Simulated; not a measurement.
# Angle-resolved view of trilayer GeS

Aim: the bands that angle-resolved photoemission would see on trilayer GeS, and the vacuum level.

Method: DFT, PBEsol, plane-wave PAW, default files, scalar-relativistic.

## Step 1: Starting point

Symmetry: Pnma, No. 62, orthorhombic system. The conventional cell has a = 10.481 Å, b = 3.646 Å, c = 4.299 Å, α = 90.00°, β = 90.00°, γ = 90.00°. Ge has 3 S at 2.44 to 2.45 Å nearest. Nearest to S lie 3 Ge at 2.44 to 2.45 Å. Farther neighbours and most contacts between anions are not listed.

Coordinates:

```cif
data_structure
_symmetry_space_group_name_H-M 'Pnma'
_symmetry_Int_Tables_number 62
_cell_length_a 10.4810
_cell_length_b 3.6460
_cell_length_c 4.2990
_cell_angle_alpha 90.000
_cell_angle_beta 90.000
_cell_angle_gamma 90.000
_cell_volume 164.28
loop_
_atom_site_label
_atom_site_type_symbol
_atom_site_symmetry_multiplicity
_atom_site_Wyckoff_symbol
_atom_site_fract_x
_atom_site_fract_y
_atom_site_fract_z
_atom_site_occupancy
Ge1 Ge 4 c 0.87790 0.75000 0.87230 1
S1 S 4 c 0.15050 0.75000 0.49770 1
```

## Step 2: The crystal that the slab is cut from

The crystal itself, as given and without relaxation, is the reference for what the surface changes.

File input.yaml:

```yaml
crystal:
  lattice:
    - [10.481, 0.0, 0.0]
    - [0.0, 3.646, 0.0]
    - [0.0, 0.0, 4.299]
  atoms:
    - { symbol: Ge, position: [0.8779, 0.75, 0.8723] }
    - { symbol: Ge, position: [0.6221, 0.25, 0.3723] }
    - { symbol: Ge, position: [0.3779, 0.75, 0.6277] }
    - { symbol: Ge, position: [0.1221, 0.25, 0.1277] }
    - { symbol: S, position: [0.1505, 0.75, 0.4977] }
    - { symbol: S, position: [0.3495, 0.25, 0.9977] }
    - { symbol: S, position: [0.6505, 0.75, 0.0023] }
    - { symbol: S, position: [0.8495, 0.25, 0.5023] }
kpoints:
  mp_grid: { grid: [4, 8, 6] }
scf:
  occupations: { method: fermi_dirac, width: 0.02 }
  n_extra_bands: 12
hamiltonian:
  xc: pbesol
  pseudopotentials: { kind: paw }
output:
  forces: true
  stress: true
  efg: { contact_densities: true }
  dos:
    projected: true
    de: 0.05
    e_range: [-30, 12]
    nscf_kmesh: { grid: [4, 12, 10] }
```

On the command line:

```
$ dft run input.yaml --threads 4 --pin off --max-ram 12288MiB --backend cpu --events-out ev --progress --plain --runs-dir out
```

Numbers of over 12 decimals in the logs are rounded to 6 here.

The program printed:

```text
scf.n_extra_bands = 12 over 40 filled bands (N_el = 80.0): the run solves 52 bands
Engine: dft, aarch64-unknown-linux-gnu
Pseudopotentials: kind: paw
Pseudopotential: Ge, paw, valence charge 14, recommended cutoff 420 eV (normal), Ge.paw
Pseudopotential: S, paw, valence charge 6, recommended cutoff 420 eV (normal), S.paw
Functional definition: PBEsol
  exchange = pbesol_x
  correlation = pbesol_c
Crystal: 8 atoms, lattice volume = 164.281 Å³
Basis set: ecut = 420 eV, 3225 PW (Γ), exchange–correlation on 144×50×60 points (8 copies of the dense FFT grid, shifted against one another)
Bands: 52, of which v1, the nominal top of the filled ones, is band 40 counted from 1 (39 counted from 0)
Symmetry: 8 space group operations
Space group: Pnma (ITA 62), of the structure as read, at distance tolerance 5.5e-5 Å
k-points: 60 of 192
Non-local potential: Ge, projectors of the file, l = 0: 2, l = 1: 2, l = 2: 3, l = 3: 1
Non-local potential: S, projectors of the file, l = 0: 2, l = 1: 2, l = 2: 2
PAW form: soft (Blöchl's): semilocal exchange-correlation on the pseudo side does not see the compensation charge
PAW frozen core: Ge, regenerated for the run's functional, and the local potential with it (the file was generated under x = pbe(κ = 0.804, μ = 0.219515), c = pbe(β = 0.066725))
PAW frozen core: S, regenerated for the run's functional, and the local potential with it (the file was generated under x = pbe(κ = 0.804, μ = 0.219515), c = pbe(β = 0.066725))
PAW one-centre angular grid: Ge, 590 points (default); XC on 64 Gauss nodes
PAW one-centre angular grid: S, 110 points (default); XC on 64 Gauss nodes
Initial density: superposition of atomic densities (neutral atoms: chi_scale 0, normalization atom), corrected by the library's trained network
Initial wavefunctions: pseudopotential atomic-orbital guess
Functional: x = pbesol(κ = 0.804, μ = 0.123457), c = pbesol(β = 0.046)
SCF iter   1: F=—  HF=-20556.008655 eV  |F-HF|=—  |Δ(HF+E_count)|=         —  Δρ=5.47e-3  dr2=9.30e-2  ethr=1.77e-3  ⟨swp⟩=6.2  Hψ=11987  notcnv=0  defer=3
preconditioner: auto → Resta (q_TF=auto, 2.420 Å⁻¹)  ε∞=2.9  [insulator: Δε(μ)=0.977 eV  Ē_g=18.875 eV  σ=0.020 eV  W_gap=1.00  n_scr=44 (ndim 8)  ℏωp=25.9 eV  f_vac=0.000  D(μ)=0.00/eV (n_scr^D=0)  ε∞_Penn≈2.9]
SCF iter   2: F=—  HF=-20555.987745 eV  |F-HF|=—  |Δ(HF+E_count)|=   2.09e-2  Δρ=2.82e-3  dr2=2.43e-2  ethr=1.16e-4  ⟨swp⟩=2.0  Hψ=3985  notcnv=0  defer=329
SCF iter   3: F=—  HF=-20555.981792 eV  |F-HF|=—  |Δ(HF+E_count)|=   5.95e-3  Δρ=3.76e-4  dr2=2.69e-4  ethr=3.03e-5  ⟨swp⟩=2.0  Hψ=4143  notcnv=0  defer=329
SCF iter   4: F=—  HF=-20555.981793 eV  |F-HF|=—  |Δ(HF+E_count)|=   5.44e-7  Δρ=7.76e-5  dr2=8.21e-6  ethr=3.37e-7  ⟨swp⟩=2.0  Hψ=3951  notcnv=0  defer=329
SCF iter   5: F=—  HF=-20555.981949 eV  |F-HF|=—  |Δ(HF+E_count)|=   1.56e-4  Δρ=3.35e-5  dr2=1.39e-6  ethr=1.03e-8  ⟨swp⟩=2.0  Hψ=5191  notcnv=0  defer=329
SCF iter   6: F=-20555.981948 eV  HF=-20555.981948 eV  |F-HF|=6.42e-8  |Δ(HF+E_count)|=   1.19e-6  Δρ=8.13e-6  dr2=7.51e-8  ethr=1.25e-10  ⟨swp⟩=7.6  Hψ=14934  notcnv=0
SCF 1 converged in 6 iterations: F = -20555.981948 eV  dr2 = 7.51e-8
  greatest PAW one-centre occupation: 0.998 electrons in one spin orbital (limit 2), on the Ge atom at site 2 (counted from 0), in its partial waves of l = 2
NSCF: frozen V_eff on 126 k-points
SCF converged after 6 iterations
Free energy (F): -20555.981948 eV
Harris-Foulkes:  -20555.981948 eV  (|F-HF|=6.42e-8)
Internal energy: -20555.981948 eV  (E = F + TS)
E sigma→0 (E₀):  -20555.981948 eV
Fermi energy:    7.994631 eV
--- Per-component energies (eV) ---
  E_band       = -607.698602
  E_kinetic    = 863.467066
  E_local      = -10264.381380  (includes V_loc(G=0)·N_el)
  E_nonlocal   = 1779.462386
  E_hartree    = 4428.882924
  E_xc         = -682.667758
  E_vxc        = -605.451921  (∫ρ·V_xc dr)
  E_paw        = -10234.589513  (= ΣΔE_a)
  E_vpaw       = -1238.583242  (= ΣTr[D̂ρ^β])
  E_aug_tail   = 0.001323  (compensation charges beyond the density's cutoff)
  E_ewald      = -6450.076537
  E_core_change = 3.919542  (= ΣΔE_core)
  E_smearing   = -0.000000  (= −TS)
  E_closure    = 0.000000  (closes the sum)
  Σ components = -20555.981948   (vs F -20555.981948, Δ=0.00e0)
--- Forces (eV/Å), atoms counted from 1 ---
  atom   1  Ge     0.04115973     0.00000000     0.06937946
  atom   2  Ge    -0.04115973     0.00000000     0.06937946
  atom   3  Ge     0.04115973    -0.00000000    -0.06937946
  atom   4  Ge    -0.04115973    -0.00000000    -0.06937946
  atom   5  S     -0.01736746     0.00000000     0.07549516
  atom   6  S      0.01736746     0.00000000     0.07549516
  atom   7  S     -0.01736746    -0.00000000    -0.07549516
  atom   8  S      0.01736746    -0.00000000    -0.07549516
  max |Σ_I F_I| component: 3.47e-18 eV/Å
--- Stress (GPa, compression-positive) ---
       -1.157947       0.000000       0.000000
        0.000000      -0.843737      -0.000000
        0.000000      -0.000000      -0.942183
  P = ⅓ Tr σ = -0.9813 GPa (-9.813 kbar)
--- PAW observables at the nuclei: V_zz in 10²¹ V/m², potentials from the cell's mean, atoms counted from 1 ---
  atom   1  Ge V_zz =    -7.401988   η = 0.3451   by run symmetry: allowed
            electrostatic potential = -4320.467622 V   contact ρ = 209892.994809 e/Å³
  atom   2  Ge V_zz =    -7.401988   η = 0.3451   by run symmetry: allowed
            electrostatic potential = -4320.467622 V   contact ρ = 209892.994809 e/Å³
  atom   3  Ge V_zz =    -7.401988   η = 0.3451   by run symmetry: allowed
            electrostatic potential = -4320.467622 V   contact ρ = 209892.994809 e/Å³
  atom   4  Ge V_zz =    -7.401988   η = 0.3451   by run symmetry: allowed
            electrostatic potential = -4320.467622 V   contact ρ = 209892.994809 e/Å³
  atom   5  S  V_zz =    -5.366386   η = 0.0227   by run symmetry: allowed
            electrostatic potential = -1633.398959 V   contact ρ = 19703.754264 e/Å³
  atom   6  S  V_zz =    -5.366386   η = 0.0227   by run symmetry: allowed
            electrostatic potential = -1633.398959 V   contact ρ = 19703.754264 e/Å³
  atom   7  S  V_zz =    -5.366386   η = 0.0227   by run symmetry: allowed
            electrostatic potential = -1633.398959 V   contact ρ = 19703.754264 e/Å³
  atom   8  S  V_zz =    -5.366386   η = 0.0227   by run symmetry: allowed
            electrostatic potential = -1633.398959 V   contact ρ = 19703.754264 e/Å³
--- Band table (eV; the first three rows and the last of 60) ---
  k-point 0: bands = [... 36 lower, 5.8061, 6.6061, 6.6162, 7.4639, 8.5175, 9.9448, 10.1402, 10.4443, ... 8 higher]
  k-point 1: bands = [... 36 lower, 5.8779, 6.1415, 7.0473, 7.3556, 8.6524, 9.7742, 10.1739, 10.2675, ... 8 higher]
  k-point 2: bands = [... 36 lower, 5.8521, 7.0036, 7.0537, 7.4317, 8.9619, 9.2965, 9.5175, 9.9803, ... 8 higher]
  k-point 59: bands = [... 36 lower, 6.0226, 6.0226, 6.0226, 6.0226, 10.2274, 10.2274, 10.2274, 10.2274, ... 8 higher]
```

The job ended after 24 s (4 threads of Arm Neoverse V1, shared host; peak memory 0.81 GiB; 95 s of CPU time).

The column dr2 measures how far the density is from self-consistency, as an energy; F and HF (Harris–Foulkes) agree once it is small.

This step gave:

```yaml
free_energy: -20555.9819 eV
fermi_energy: 7.995 eV
symmetry_operations: 8
pressure: -0.9813 GPa
gap_on_the_k_mesh: 1.054 eV
zero_of_energy: valence-band maximum
share_of_occupied_states_in_no_projected_shell: 0.0036 of the occupied states in the window
```

The DOS has structure finer than the step of the table below, so its rows give means over 2 eV, whole bins alone (the curve runs from -25.8 to 3.76 eV). Peaks (eV: height): total -24.3: 400; S 3p -3.6: 3.57, -2.8: 4.14, -2.2: 5.32, -1.1: 3.71; Ge 4p -4.0: 1.62, -1.1: 1.61, 2.7: 4.05, 3.6: 4.03; Ge 4s -12.9: 0.474, -8.1: 3.20, -7.5: 1.87, -0.5: 1.13; S 3s -12.5: 8.24.

The DOS by E, zero at the valence-band maximum; means over each step; values in states/eV/cell:

```tsv
E (eV)	total	S 3p	Ge 4p	Ge 4s	S 3s	Ge 3d
-24	20.0	0.00742	0.00145	1.4e-4	0.00491	20.0
-22	0	0	0	0	0	0
-20	0	0	0	0	0	0
-18	0	0	0	0	0	0
-16	0	0	0	0	0	0
-14	1.81	0.0499	0.322	0.284	1.15	0.00133
-12	2.19	0.0288	0.323	0.124	1.71	0.00387
-10	0	4.6e-5	9.7e-6	7.7e-5	0	0
-8	3.24	0.991	0.185	1.79	0.257	9.3e-4
-6	1.19	0.456	0.228	0.355	0.149	4.5e-4
-4	4.66	2.92	1.42	0.191	0.0981	0.00279
-2	5.20	3.41	1.19	0.448	0.0782	0.00270
0	1.71	0.966	0.313	0.387	0.0178	4.2e-4
2	3.69	0.764	2.15	0.207	0.262	6.3e-4
```

Maxima picked by a test of local sharpness, so broad peaks and shoulders can be missing; peaks within 0.45 eV of a curve's cut are left out. Valence peaks, by row:

```tsv
photon energy (eV)	binding energy (eV)	height (% of the maximum within 13 eV)	main shell	its share (%)
21.2	8.164	25.27	S 3p	87.9
21.2	3.614	84.21	S 3p	77.17
21.2	2.814	92.46	S 3p	80.98
21.2	2.264	100	S 3p	83.41
21.2	1.164	76.5	S 3p	77.58
40.8	24.36	427.2	Ge 3d	99.88
40.8	12.71	76.29	S 3s	86.1
40.8	8.164	50	S 3p	44.96
40.8	3.614	82.91	S 3p	79.29
40.8	2.264	100	S 3p	84.37
40.8	1.114	80.86	S 3p	74.27
900	24.36	2133	Ge 3d	99.97
900	12.71	100	S 3s	78.7
900	8.164	66.1	Ge 4s	56.54
900	3.614	66.79	S 3p	60.43
900	2.814	71.35	S 3p	65.18
900	2.264	76.53	S 3p	67.69
900	1.114	71.98	S 3p	51.23
1487	24.36	1244	Ge 3d	99.96
1487	12.71	100	S 3s	81.37
1487	8.164	68.32	Ge 4s	66.09
1487	3.664	54.89	S 3p	51.42
1487	2.814	57.65	S 3p	56.6
1487	2.264	61.53	S 3p	59.08
1487	1.114	63.84	S 3p	40.52
5950	24.36	214.9	Ge 3d	99.76
5950	12.71	100	S 3s	82.93
5950	8.164	92.16	Ge 4s	84.7
5950	3.664	34.28	Ge 4p	37.54
5950	2.864	34.6	Ge 4p	34.2
5950	2.214	37.39	Ge 4s	32.42
5950	1.114	56.24	Ge 4s	60.19
```

The spectra weight each projected shell by its atomic cross section (Dirac–Hartree–Slater) and angular factor, for unpolarised light with the analyser at 45° from the beam. Broadening, on top of any smearing of the DOS itself: a Gaussian of 0.15 eV and a Lorentzian of 0.2 eV plus 0.05 times the binding energy (full widths), Fermi edge at 300 K. Curves are cut 10 eV under the photon energy, above any shell that the free atom's threshold puts out of reach, or at the lower edge of the window: 11.2 eV at 21.2 eV, 25.9 eV at 40.8 eV, 25.9 eV at 900 eV, 25.9 eV at 1486.7 eV and 25.9 eV at 5950 eV. Dipole terms alone, which is rough above 3 keV; no background, satellites or final-state effects.

Share of each shell in the spectrum's area (%), by photon energy:

```tsv
shell	21.2 eV	40.8 eV	900 eV	1486.7 eV	5950 eV
Ge 4s	0.1	4.1	2.6	5.0	26.3
Ge 4p	20.5	4.3	1.8	2.9	6.9
Ge 3d	0.0	57.4	87.3	80.8	42.3
S 3s	0.0	10.7	3.9	6.4	19.8
S 3p	79.4	23.4	4.4	4.9	4.7
```

Cross sections used, in Mb an electron:

```tsv
shell	21.2 eV	40.8 eV	900 eV	1486.7 eV	5950 eV
Ge 4s	0.0022	0.078	0.0018	7.4e-4	4.3e-5
Ge 4p	0.73	0.064	0.0011	3.6e-4	8.9e-6
Ge 3d	-	0.17	0.010	0.0019	1.0e-5
S 3s	-	0.21	0.0028	9.8e-4	3.4e-5
S 3p	1.1	0.14	0.0011	2.5e-4	2.5e-6
```

(Continued in part 2 of 3.)

[Logs are printed without paths, hosts, clocks, repeated set-up lines and the standing remarks that a program may print on its own settings, such as how far it seeks lower states.]

[Hosts, paths, dates, database ids (printed as entryN), source tags and the programs' standing remarks are cut or masked in the printed files.]

[Maps of the electrostatic potential energy from the program leave out the sawtooth potential of an applied field or a dipole correction, so their vacuum need not be flat; work functions include it.]
